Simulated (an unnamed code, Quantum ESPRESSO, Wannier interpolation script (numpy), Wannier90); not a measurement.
# InTe: intrinsic spin Hall effect, part 2 of 2

How well does InTe turn a charge current into a spin current?

unnamed code; PBE, plane waves, spinors with spin–orbit coupling; Wannier interpolation.

So far. Step 2 (SCF on spinors): The run, held to time reversal, converged; its Fermi energy lies at 9.75 eV on this program's zero. Step 3 (Overlaps and projections): The run wrote the overlaps, projections and energies for the next step.

**4. Sums over the zone**

Level of this step: Wannier interpolation of PBE plane-wave DFT on spinors with spin-orbit coupling, PAW potentials; rigid bands, intrinsic parts (Wannier interpolation script (numpy)).

The spin Berry curvature peaks sharply where spin–orbit coupling splits states near the Fermi energy, so the sum is repeated on finer meshes, and a temperature smooths the occupation step.

A script picks the subspace from the projections, lowers the spread by a short descent, and takes spin and orbital operators from the orthonormalised projections. Pairs of states closer than 0.02 eV are damped in the spin and orbital sums (the key broadening serves the optics alone). Meshes are rounded to multiples of the Wannier mesh, and the results are averaged over the point group, which imposes its zeros and equalities. The tops of the windows are set anew from the energies on the Wannier mesh. 

Input file berry.in:

```
seed = w
model = projections
fermi_energy = 9.75471
temperature = 300
threads = 2
electrons = 9
meshes = 28 28 28  60 60 60  88 88 88
reduce_mesh = true
outer_window = -2.86 19.87
frozen_window = -2.86 11.96
subspace_iterations = 15
spread_steps = 150
start = atomic
broadening = 0.1
bands_file = bands.tsv
path = 0 0 0  0.5 0 0.5  0.625 0.25 0.625  0.375 0.375 0.75  0 0 0  0.5 0.5 0.5
check_window = 1.5
```

On the command line:

```
$ python berry.py berry.in
```

Output:

```text
Wannier interpolation of Berry-phase quantities

 bands 50, functions 16, k-points 64 (4 4 4), neighbours 8
 states in the outer window: 18 to 28; frozen: 10 to 12
 subspace: Omega_I = 27.5200 A^2 after 12 iterations; least singular value of the projections 4.42e-01; spread descent 14 steps; share on the trial orbitals 0.9983
 total spread 39.4191 A^2
   n      centre (A)                     spread (A^2)
   1    0.0000    0.0000    0.0000     1.8529
   2    0.0000    0.0000    0.0000     1.8529
   3    0.0000    0.0000    0.0000     3.2334
   4    0.0000    0.0000    0.0000     3.2334
   5    0.0000    0.0000    0.0000     3.2334
   6    0.0000    0.0000    0.0000     3.2334
[...]
sums are averaged over 96 operations of the point group (48 with time reversal)
 Fermi level of the model for 9 electrons at 300 K: 9.9218 eV (+167 meV from the typed one)

 bands on the path within 1.5 eV of the Fermi level: miss against the run's own, r.m.s. 16.4 meV, largest 52 meV (332 levels)
 model ready after 2 s

 anomalous Hall conductivity at the Fermi level (S/cm)
   mesh            T = 0: yz          zx          xy    |  T: yz          zx          xy       seconds   points summed
   28   28   28          0.0         0.0         0.0  |         0.0         0.0         0.0       4.3     21952
   60   60   60          0.0         0.0         0.0  |         0.0         0.0         0.0       1.6      7680
   88   88   88          0.0         0.0         0.0  |         0.0         0.0         0.0       4.2     20992
 mesh 28 28 28: spin Hall z:xy x:yz y:zx      60.9      60.9      60.9; orbital    -607.1    -607.1    -607.1; Nernst   0.000   0.000   0.000
 mesh 60 60 60: spin Hall z:xy x:yz y:zx      60.7      60.7      60.7; orbital    -607.3    -607.3    -607.3; Nernst   0.000   0.000   0.000
 mesh 88 88 88: spin Hall z:xy x:yz y:zx      60.8      60.8      60.8; orbital    -607.3    -607.3    -607.3; Nernst   0.000   0.000   0.000
 largest part removed by the averaging on the shifted mesh 28 28 28 (noise of model and mesh): ahc 0, shc 0, ohc 1

 at the Fermi level, T = 300 K: states below 9.000, density of states 0.884 /eV a cell
[...]
plasma energies xx yy zz (eV):    6.768    6.768    6.768
[...]
spin Hall conductivity ((hbar/e) S/cm); rows current, columns field
   x         0.0        0.0        0.0
             0.0        0.0       60.8
             0.0      -60.8        0.0
   y         0.0        0.0      -60.8
             0.0        0.0        0.0
            60.8        0.0        0.0
   z         0.0       60.8        0.0
           -60.8        0.0        0.0
             0.0        0.0        0.0
 orbital (atom-centred) Hall conductivity ((hbar/e) S/cm); rows current, columns field
   x         0.0        0.0        0.0
             0.0        0.0     -607.3
             0.0      607.3        0.0
   y         0.0        0.0      607.3
             0.0        0.0        0.0
          -607.3        0.0        0.0
   z         0.0     -607.3        0.0
           607.3        0.0        0.0
             0.0        0.0        0.0
[...]
done after 12 s
```

It took 13 s on 2 threads of Arm Neoverse V2, shared host; peak memory 0.15 GiB; 23 s of CPU time.

Counting electrons on the dense mesh moves the Fermi energy by +167 meV from the typed one; the mesh and smearing of the self-consistent run and the miss of the model all enter. All sums of the script use the moved value.

The model follows the run's bands within 1.5 eV of the Fermi energy to 16 meV r.m.s. and 52 meV at worst, inside the 50 and 400 meV that were set as limits.

Wannier model against the run's bands. The electronic bands at the labelled points (eV, zero at the Fermi level of the self-consistent run; # counts the bands kept):

```csv
point,#3,#4,#5,#6,#7,#8,#9,#10
Γ,-2.04,-2.04,-1.20,-1.20,-1.20,-1.20,4.98,4.98
0.47 of the way,-2.60,-2.60,-2.08,-2.08,-0.21,-0.21,3.56,3.56
X,-3.84,-3.84,-3.37,-3.37,-2.90,-2.90,6.69,6.69
0.47 of the way,-4.62,-4.62,-3.05,-3.05,-2.31,-2.31,6.18,6.18
U,-4.75,-4.75,-2.59,-2.59,-1.27,-1.27,4.76,4.76
0.47 of the way,-4.05,-4.05,-3.55,-3.55,0.40,0.40,2.56,2.56
K,-4.75,-4.75,-2.59,-2.59,-1.27,-1.27,4.76,4.76
0.47 of the way,-3.00,-3.00,-1.08,-1.08,1.44,1.44,2.14,2.14
Γ,-2.04,-2.04,-1.20,-1.20,-1.20,-1.20,4.98,4.98
0.53 of the way,-1.71,-1.71,-1.11,-1.11,0.86,0.86,2.93,2.93
L,-1.55,-1.55,-0.96,-0.96,1.26,1.26,2.00,2.00
```

The same for DFT:

```csv
point,#3,#4,#5,#6,#7,#8,#9,#10
Γ,-2.04,-2.04,-1.20,-1.20,-1.20,-1.20,4.98,4.98
X,-3.84,-3.84,-3.37,-3.37,-2.90,-2.90,2.93,2.93
U,-4.69,-4.69,-2.63,-2.63,-1.26,-1.26,4.15,4.15
K,-4.69,-4.69,-2.63,-2.63,-1.26,-1.26,4.15,4.15
Γ,-2.04,-2.04,-1.20,-1.20,-1.20,-1.20,4.98,4.98
L,-1.55,-1.55,-0.96,-0.96,1.26,1.26,2.00,2.00
```

On the meshes from coarse to fine the spin Hall component z:xy at 300 K reads 61, 61 and 61 (hbar/e) S/cm. The last step changes it by under 1 %, so at the Fermi energy the sum has settled for this model.

T = 300 K, mesh [88, 88, 88]. Spin Hall conductivity, z:xy = x:yz = y:zx against shift of the Fermi energy, zero at the neutral filling:

```
shift of the Fermi energy (eV)  spin Hall conductivity, z:xy = x:yz = y:zx ((hbar/e) S/cm)
                         -1.50                                                         269
                         -1.40                                                         163
                         -1.35                                                        99.2
                         -1.25                                                        64.2
                         -1.20                                                        63.2
                         -1.10                                                        64.3
                         -1.00                                                        65.5
                         -0.95                                                        65.8
                         -0.85                                                        65.8
                         -0.75                                                        65.4
                         -0.70                                                        65.1
                         -0.60                                                        64.3
                         -0.55                                                        63.8
                         -0.45                                                        62.8
                         -0.35                                                        61.9
                         -0.30                                                        61.4
                         -0.20                                                        60.7
                         -0.10                                                        60.4
                         -0.05                                                        60.5
                          0.00                                                        60.8
                          0.05                                                        61.4
                          0.10                                                        62.4
                          0.20                                                          67
                          0.30                                                        75.4
                          0.35                                                        79.2
                          0.45                                                        86.9
                          0.55                                                          97
                          0.60                                                         103
                          0.70                                                         118
                          0.75                                                         127
                          0.85                                                         148
                          0.95                                                         179
                          1.00                                                         200
                          1.10                                                         270
                          1.20                                                         415
                          1.25                                                         501
                          1.35                                                         570
                          1.40                                                         566
                          1.50                                                         464
```

The orbital current is built from atom-centred L of all projected shells; its size, and at times its sign, hang on that choice and on the model.

T = 300 K, mesh [88, 88, 88]. Table of orbital Hall conductivity, z:xy = x:yz = y:zx by shift of the Fermi energy, zero at the neutral filling:

```
shift of the Fermi energy (eV)  orbital Hall conductivity, z:xy = x:yz = y:zx ((hbar/e) S/cm)
                         -1.50                                                           -524
                         -1.40                                                           -684
                         -1.30                                                           -883
                         -1.20                                                           -933
                         -1.10                                                           -918
                         -1.00                                                           -888
                         -0.90                                                           -858
                         -0.80                                                           -829
                         -0.65                                                           -786
                         -0.55                                                           -757
                         -0.45                                                           -729
                         -0.35                                                           -701
                         -0.25                                                           -674
                         -0.15                                                           -646
                         -0.05                                                           -620
                          0.00                                                           -607
                          0.05                                                           -595
                          0.15                                                           -574
                          0.25                                                           -562
                          0.35                                                           -536
                          0.45                                                           -493
                          0.55                                                           -440
                          0.65                                                           -382
                          0.80                                                           -293
                          0.90                                                           -230
                          1.00                                                           -162
                          1.10                                                          -83.7
                          1.20                                                              6
                          1.30                                                           82.1
                          1.40                                                            123
                          1.50                                                            153
```

**5. A variant**

The frozen window is ended under the Fermi energy on purpose, to show what it protects.

berry.in: that of step 4 with these lines changed.

```diff
@@ -6,6 +6,5 @@
 electrons = 9
-meshes = 28 28 28  60 60 60  88 88 88
+meshes = 28 28 28  60 60 60
 reduce_mesh = true
 outer_window = -2.86 19.87
-frozen_window = -2.86 11.96
 subspace_iterations = 15
@@ -14,2 +13,3 @@
 broadening = 0.1
+frozen_window = -2.86 9.25
 bands_file = bands.tsv
```

On the command line:

```
$ python berry.py berry.in
```

Output:

```text
Wannier interpolation of Berry-phase quantities

 bands 50, functions 16, k-points 64 (4 4 4), neighbours 8
 states in the outer window: 18 to 28; frozen: 8 to 10
 subspace: Omega_I = 27.1893 A^2 after 12 iterations; least singular value of the projections 4.42e-01; spread descent 14 steps; share on the trial orbitals 0.9990
 total spread 39.1355 A^2
   n      centre (A)                     spread (A^2)
   1    0.0000    0.0000    0.0000     1.8663
   2    0.0000    0.0000    0.0000     1.8663
   3    0.0000    0.0000    0.0000     3.2094
   4    0.0000    0.0000    0.0000     3.2094
   5    0.0000    0.0000    0.0000     3.2094
   6    0.0000    0.0000    0.0000     3.2094
[...]
sums are averaged over 96 operations of the point group (48 with time reversal)
 Fermi level of the model for 9 electrons at 300 K: 9.9477 eV (+193 meV from the typed one)

 bands on the path within 1.5 eV of the Fermi level: miss against the run's own, r.m.s. 63.2 meV, largest 207 meV (330 levels)
 model ready after 1 s

 anomalous Hall conductivity at the Fermi level (S/cm)
   mesh            T = 0: yz          zx          xy    |  T: yz          zx          xy       seconds   points summed
   28   28   28          0.0         0.0         0.0  |         0.0         0.0         0.0       4.5     21952
   60   60   60          0.0         0.0         0.0  |         0.0         0.0         0.0       1.7      7680
 mesh 28 28 28: spin Hall z:xy x:yz y:zx      58.4      58.4      58.4; orbital    -592.9    -592.9    -592.9; Nernst   0.000   0.000   0.000
 mesh 60 60 60: spin Hall z:xy x:yz y:zx      58.3      58.3      58.3; orbital    -593.3    -593.3    -593.3; Nernst   0.000   0.000   0.000
 largest part removed by the averaging on the shifted mesh 28 28 28 (noise of model and mesh): ahc 0, shc 0, ohc 1

 at the Fermi level, T = 300 K: states below 8.999, density of states 0.814 /eV a cell
[...]
plasma energies xx yy zz (eV):    6.480    6.480    6.480
[...]
spin Hall conductivity ((hbar/e) S/cm); rows current, columns field
   x         0.0        0.0        0.0
             0.0        0.0       58.3
             0.0      -58.3        0.0
   y         0.0        0.0      -58.3
             0.0        0.0        0.0
            58.3        0.0        0.0
   z         0.0       58.3        0.0
           -58.3        0.0        0.0
             0.0        0.0        0.0
 orbital (atom-centred) Hall conductivity ((hbar/e) S/cm); rows current, columns field
   x         0.0        0.0        0.0
             0.0        0.0     -593.3
             0.0      593.3        0.0
   y         0.0        0.0      593.3
             0.0        0.0        0.0
          -593.3        0.0        0.0
   z         0.0     -593.3        0.0
           593.3        0.0        0.0
             0.0        0.0        0.0
[...]
done after 7 s
```

The job ended after 7.6 s (2 threads; peak memory 0.15 GiB).

This step gave:

```
gauge-invariant spread                             : 27.19 Å²
miss along the path near the Fermi energy, r.m.s.  : 0.06320 eV
miss along the path near the Fermi energy, largest : 0.2071 eV
total spread                                       : 39.14 Å²
```

The miss along the path goes from 16 to 63 meV r.m.s. This model isn't held to the run's states at the Fermi energy, so its sums don't count.

**6. Another try**

One choice of the model is changed to see whether the results hang on it: a long subspace iteration.

berry.in: that of step 5 with these lines changed.

```diff
@@ -9,3 +9,3 @@
 outer_window = -2.86 19.87
-subspace_iterations = 15
+frozen_window = -2.86 11.96
 spread_steps = 150
@@ -13,3 +13,3 @@
 broadening = 0.1
-frozen_window = -2.86 9.25
+subspace_iterations = 120
 bands_file = bands.tsv
```

On the command line:

```
$ python berry.py berry.in
```

Output:

```text
Wannier interpolation of Berry-phase quantities

 bands 50, functions 16, k-points 64 (4 4 4), neighbours 8
 states in the outer window: 18 to 28; frozen: 10 to 12
 subspace: Omega_I = 27.5200 A^2 after 12 iterations; least singular value of the projections 4.42e-01; spread descent 14 steps; share on the trial orbitals 0.9983
 total spread 39.4191 A^2
   n      centre (A)                     spread (A^2)
   1    0.0000    0.0000    0.0000     1.8529
   2    0.0000    0.0000    0.0000     1.8529
   3    0.0000    0.0000    0.0000     3.2334
   4    0.0000    0.0000    0.0000     3.2334
   5    0.0000    0.0000    0.0000     3.2334
   6    0.0000    0.0000    0.0000     3.2334
[...]
sums are averaged over 96 operations of the point group (48 with time reversal)
 Fermi level of the model for 9 electrons at 300 K: 9.9189 eV (+164 meV from the typed one)

 bands on the path within 1.5 eV of the Fermi level: miss against the run's own, r.m.s. 16.4 meV, largest 52 meV (332 levels)
 model ready after 1 s

 anomalous Hall conductivity at the Fermi level (S/cm)
   mesh            T = 0: yz          zx          xy    |  T: yz          zx          xy       seconds   points summed
   28   28   28          0.0         0.0         0.0  |         0.0         0.0         0.0       4.5     21952
   60   60   60          0.0         0.0         0.0  |         0.0         0.0         0.0       1.6      7680
 mesh 28 28 28: spin Hall z:xy x:yz y:zx      60.9      60.9      60.9; orbital    -607.8    -607.8    -607.8; Nernst   0.000   0.000   0.000
 mesh 60 60 60: spin Hall z:xy x:yz y:zx      60.7      60.7      60.7; orbital    -608.0    -608.0    -608.0; Nernst   0.000   0.000   0.000
 largest part removed by the averaging on the shifted mesh 28 28 28 (noise of model and mesh): ahc 0, shc 0, ohc 1

 at the Fermi level, T = 300 K: states below 8.997, density of states 0.847 /eV a cell
[...]
plasma energies xx yy zz (eV):    6.551    6.551    6.551
[...]
spin Hall conductivity ((hbar/e) S/cm); rows current, columns field
   x         0.0        0.0        0.0
             0.0        0.0       60.7
             0.0      -60.7        0.0
   y         0.0        0.0      -60.7
             0.0        0.0        0.0
            60.7        0.0        0.0
   z         0.0       60.7        0.0
           -60.7        0.0        0.0
             0.0        0.0        0.0
 orbital (atom-centred) Hall conductivity ((hbar/e) S/cm); rows current, columns field
   x         0.0        0.0        0.0
             0.0        0.0     -608.0
             0.0      608.0        0.0
   y         0.0        0.0      608.0
             0.0        0.0        0.0
          -608.0        0.0        0.0
   z         0.0     -608.0        0.0
           608.0        0.0        0.0
             0.0        0.0        0.0
[...]
done after 7 s
```

It took 7.5 s on 2 threads; peak memory 0.15 GiB; 14 s of CPU time.

This step gave:

| Quantity | Value |
| --- | --- |
| gauge-invariant spread | 27.52 Å² |
| miss along the path near the Fermi energy, r.m.s. | 0.01639 eV |
| miss along the path near the Fermi energy, largest | 0.05182 eV |
| total spread | 39.42 Å² |

On the same mesh the spin Hall value goes from 60.7 to 61 (hbar/e) S/cm, a change of 0.49 %, so on this mesh it hardly hangs on this choice.

**7. A check by hand**

The volume an atom is 29.22 Å³, and its cube root, d = 3.08 Å, serves as a length scale. One conductance quantum over that length gives (e²/h)/d = 3.874×10⁻⁵ S / 3.08×10⁻⁸ cm = 1258 S/cm. The computed 61 (ħ/e) × S/cm is 0.05 of that. For a sample with a resistivity of 50 μΩ cm (σ = 2×10⁴ S/cm, a value assumed for the example) the spin Hall angle, θ = (2e/ħ) σ_s/σ, would be 2 × 61/20000 = 0.61 %; authors who leave out the factor 2 quote half of that.

**8. Results**

```json
{"spin Hall conductivity z:xy (spin:current,field) at 300 K": "61 (hbar/e) S/cm", "orbital Hall conductivity z:xy at 300 K, atom-centred L of all projected shells": "-607 (hbar/e) S/cm", "Wannier functions": "16, miss along the path 16 meV r.m.s. near the Fermi energy"}
```

**Reading.** The spin Hall conductivity z:xy is 61 (hbar/e) S/cm, a small value. A chain in a second program was run too; it failed a check of its levels or files and is left out. Only the intrinsic part is computed; wherever there are carriers, scattering adds side-jump and skew parts of either sign.

[Logs and program files are shortened in this print: banners, set-up blocks, solver, clock and traceback lines can be left out without a mark of their own.]

[Logs are printed without paths, hosts, clocks, repeated set-up lines and the standing remarks that a program may print on its own settings, such as how far it seeks lower states.]

[Hosts, paths, dates, database ids (printed as entryN), source tags and the programs' standing remarks are cut or masked in the printed files.]

[Where a cell is said to come from a database of computed structures, the database is the Materials Project.]

[Lattice constants of own cells that a recipe calls measured were typed without a cited source.]

[This study's Quantum ESPRESSO runs used version 7.5.]
